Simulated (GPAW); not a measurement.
# Se: second-harmonic generation and kin

Wanted: χ(2) of Se below and across the gap.

Calculated with GPAW 26.7.0; DFT, PBE, plane-wave PAW (GPAW data sets), scalar-relativistic, independent-particle second-harmonic generation.

Most raw output is cut from this account.

**1. The starting structure**

It takes space group P3_221 (No. 154, trigonal). The conventional cell has a = 4.355 Å, b = 4.355 Å, c = 4.949 Å, α = 90.00°, β = 90.00°, γ = 120.00°. Nearest to Se lie 2 Se at 2.32 Å.

**2. Ground state**

First the ground state: is it a metal or has it a gap?

This step: DFT, PBE, plane-wave PAW (GPAW data sets), scalar-relativistic, ground state (GPAW 26.7.0).

Contents of gs.py:

```python
from ase import Atoms
from ase.dft.bandgap import bandgap
from gpaw import GPAW, PW, FermiDirac

atoms = Atoms(['Se', 'Se', 'Se'],
              cell=[[4.355170000000, 0.000000000000, 0.000000000000],
                    [-2.177585000000, 3.771687857800, 0.000000000000],
                    [0.000000000000, 0.000000000000, 4.949450000000]],
              scaled_positions=[[0.783000000000, 0.783000000000, 0.500000000000],
                                [0.000000000000, 0.217000000000, 0.833333333333],
                                [0.217000000000, 0.000000000000, 0.166666666667]],
              pbc=[True, True, True])
atoms.calc = GPAW(mode=PW(450), xc='PBE', kpts={'size': (6, 6, 5), 'gamma': True},
                  occupations=FermiDirac(0.05), maxiter=150, txt='gs.txt')
print('energy (eV)', atoms.get_potential_energy())
print('Fermi level (eV)', atoms.calc.get_fermi_level())
print('valence electrons', atoms.calc.get_number_of_electrons())
print('gap (eV)', bandgap(atoms.calc, output=None)[0])
print('direct gap (eV)', bandgap(atoms.calc, direct=True, output=None)[0])
atoms.calc.write('gs.gpw')
```

Command:

```console
> OMP_NUM_THREADS=1 python gs.py
```

Wall time 16 s (1 thread of Arm Neoverse V2, shared host); peak memory 0.17 GiB.

Read-outs, printed or worked out from the files:

| Property | Result |
| --- | --- |
| energy | -10.32 eV |
| Fermi energy | 5.198 eV |
| gap on the k-mesh | 1.440 eV |
| direct gap on the mesh | 1.460 eV |
| electrons | 18 |

There is a gap, 1.44 eV on this mesh (points off the mesh can give less).

**3. Momentum matrix elements**

Second-order sums need momentum matrix elements between all pairs of bands on a mesh that isn't folded by the point group.

This step: DFT, PBE, plane-wave PAW (GPAW data sets), scalar-relativistic, bands at fixed density, momentum matrix elements (GPAW 26.7.0).

Contents of nlo.py:

```python
from ase.dft.bandgap import bandgap
from gpaw import GPAW, FermiDirac
from gpaw.nlopt.matrixel import make_nlodata

calc = GPAW('gs.gpw').fixed_density(kpts={'size': (8, 8, 6), 'gamma': False}, nbands=28, convergence={'bands': 22},
                                    occupations=FermiDirac(0.001), symmetry={'point_group': False, 'time_reversal': True}, txt='nlo.txt')
print('gap (eV)', bandgap(calc, output=None)[0])
print('direct gap (eV)', bandgap(calc, direct=True, output=None)[0])
print('top band over the Fermi level (eV)', min(calc.get_eigenvalues(kpt=k)[21] for k in range(len(calc.get_ibz_k_points()))) - calc.get_fermi_level())
calc.write('nlo.gpw', mode='all')
make_nlodata('nlo.gpw', ni=0, nf=22).write('mml.npz')
```

Command:

```console
> OMP_NUM_THREADS=1 python nlo.py
```

It took 2.1 min on 1 thread; peak memory 0.38 GiB.

Numbers from this step:

- direct gap on the mesh: 1.385 eV

**4. Second-harmonic generation**

χ(2) couples two photons to one and vanishes in a crystal with a centre of inversion.

This step: DFT, PBE, plane-wave PAW (GPAW data sets), scalar-relativistic, independent-particle second-harmonic generation (GPAW 26.7.0).

Contents of shg.py:

```python
import numpy as np
from gpaw.mpi import world
from gpaw.nlopt.basic import NLOData
from gpaw.nlopt.shg import get_shg

nlodata = NLOData.load('mml.npz', comm=world)
w = np.linspace(0.05, 6, 121)
for pol in ['xxx', 'xyz']:
    x = get_shg(nlodata, freqs=w, eta=0.05, pol=pol, eshift=0, gauge='lg', out_name=f'shg_{pol}.npy')
    np.savetxt(f'shg_{pol}.txt', np.c_[w, x[1].real * 1e12, x[1].imag * 1e12], fmt='%.5g', header='eV, Re and Im chi(2) in pm/V')
```

Command:

```console
> OMP_NUM_THREADS=1 python shg.py
```

The job ended after 19 s (1 thread; peak memory 0.1 GiB).

Read-outs, printed or worked out from the files:

| Property | Result |
| --- | --- |
| largest chi(2) component at low energy | 339.3 pm/V |
| largest chi(2) at a resonance | 1327 pm/V |

Table of |χ(2)(−2ω;ω,ω)| by pump photon energy:

```csv
pump photon energy (eV),xxx (pm/V),xyz (pm/V)
0.25,365,35.2
0.50,480,151
0.75,1295,1300
1.00,467,591
1.25,655,293
1.50,768,168
1.75,486,202
2.00,600,44.0
2.25,769,184
2.50,849,216
2.75,497,131
3.00,258,112
3.25,252,255
3.50,207,146
3.75,187,140
4.00,178,172
4.25,234,93.7
4.50,208,104
4.75,68.4,134
5.00,95.2,73.4
5.25,77.8,53.7
5.50,10.1,60.6
5.75,31.8,29.1
6.00,85.0,17.9
```

**5. Broadening in the shift current, 0.2 eV**

The broadening is typed; it stands in for lifetimes and for the finite mesh, and it sets peak heights.

This step: DFT, PBE, plane-wave PAW (GPAW data sets), scalar-relativistic, independent-particle shift current (GPAW 26.7.0).

Contents of shift.py:

```python
import numpy as np
from gpaw.mpi import world
from gpaw.nlopt.basic import NLOData
from gpaw.nlopt.shift import get_shift

nlodata = NLOData.load('mml.npz', comm=world)
w = np.linspace(0.0, 8, 121)
for pol in ['xxx', 'xyz']:
    x = get_shift(nlodata, freqs=w, eta=0.2, pol=pol, eshift=0, Etol=0.01, out_name=f'shift_{pol}.npy')
    np.savetxt(f'shift_{pol}.txt', np.c_[w, x[1].real * 1e6], fmt='%.5g', header='eV, sigma in uA/V^2')
```

Command:

```console
> OMP_NUM_THREADS=1 python shift.py
```

Wall time 1.1 s (1 thread); peak memory 0.1 GiB.

Numbers from this step:

- largest shift conductivity in size: 32.55 uA/V²

Shift-current conductivity against photon energy; values in uA/V²:

```csv
photon energy (eV),xxx,xyz
0.00,0,0
0.25,-0.236,-0.00901
0.50,-0.509,-0.00961
0.75,-0.870,0.0262
1.00,-1.40,0.232
1.25,-2.27,1.37
1.50,-10.3,0.772
1.75,-13.2,-6.37
2.00,-9.31,-7.80
2.25,-11.4,-4.42
2.50,-19.1,-4.07
2.75,-29.7,-3.20
3.00,-32.2,3.05
3.25,-28.8,9.94
3.50,-25.7,6.61
3.75,-24.1,1.99
4.00,-21.1,1.44
4.25,-19.2,0.104
4.50,-17.8,-1.63
4.75,-13.3,-2.60
5.00,-7.82,-1.15
5.25,-4.59,-0.191
5.50,-2.61,0.307
5.75,-0.860,-0.0489
6.00,0.547,0.344
6.25,1.18,1.08
6.50,1.74,2.79
6.75,3.05,3.02
7.00,4.26,1.42
7.25,5.13,0.562
7.50,5.22,0.852
7.75,6.66,0.901
8.00,6.14,0.260
```

**6. Summary of results**

```yaml
largest_chi_2_component_at_low_energy_second_harmonic_generation_xxx: 339 pm/V
largest_shift_conductivity_in_size_broadening_in_the_shift_current_0p2_ev: 32.6 uA/V²
```

The largest component at low energy is 339 pm/V; the highest resonance of the components run reaches 1327 pm/V on the program's fine grid, a height that hangs on mesh and broadening. Heights and fine structure depend on the k-mesh and the broadening typed. These are independent-particle sums without local fields or excitons, and a gap that is too small makes χ(2) too large. Second-order sums converge slowly in k, and this mesh is coarse, so single components can be off by a large factor. Besides steps told in other documents, this task had 1 run with a known fault of program or setting; those not told in a step above aren't shown.

[Machine, clock and banner lines and Python warnings are left out of the logs.]

[Logs are printed without paths, hosts, clocks, repeated set-up lines and the standing remarks that a program may print on its own settings, such as how far it seeks lower states.]

[Hosts, paths, dates, database ids (printed as entryN), source tags and the programs' standing remarks are cut or masked in the printed files.]
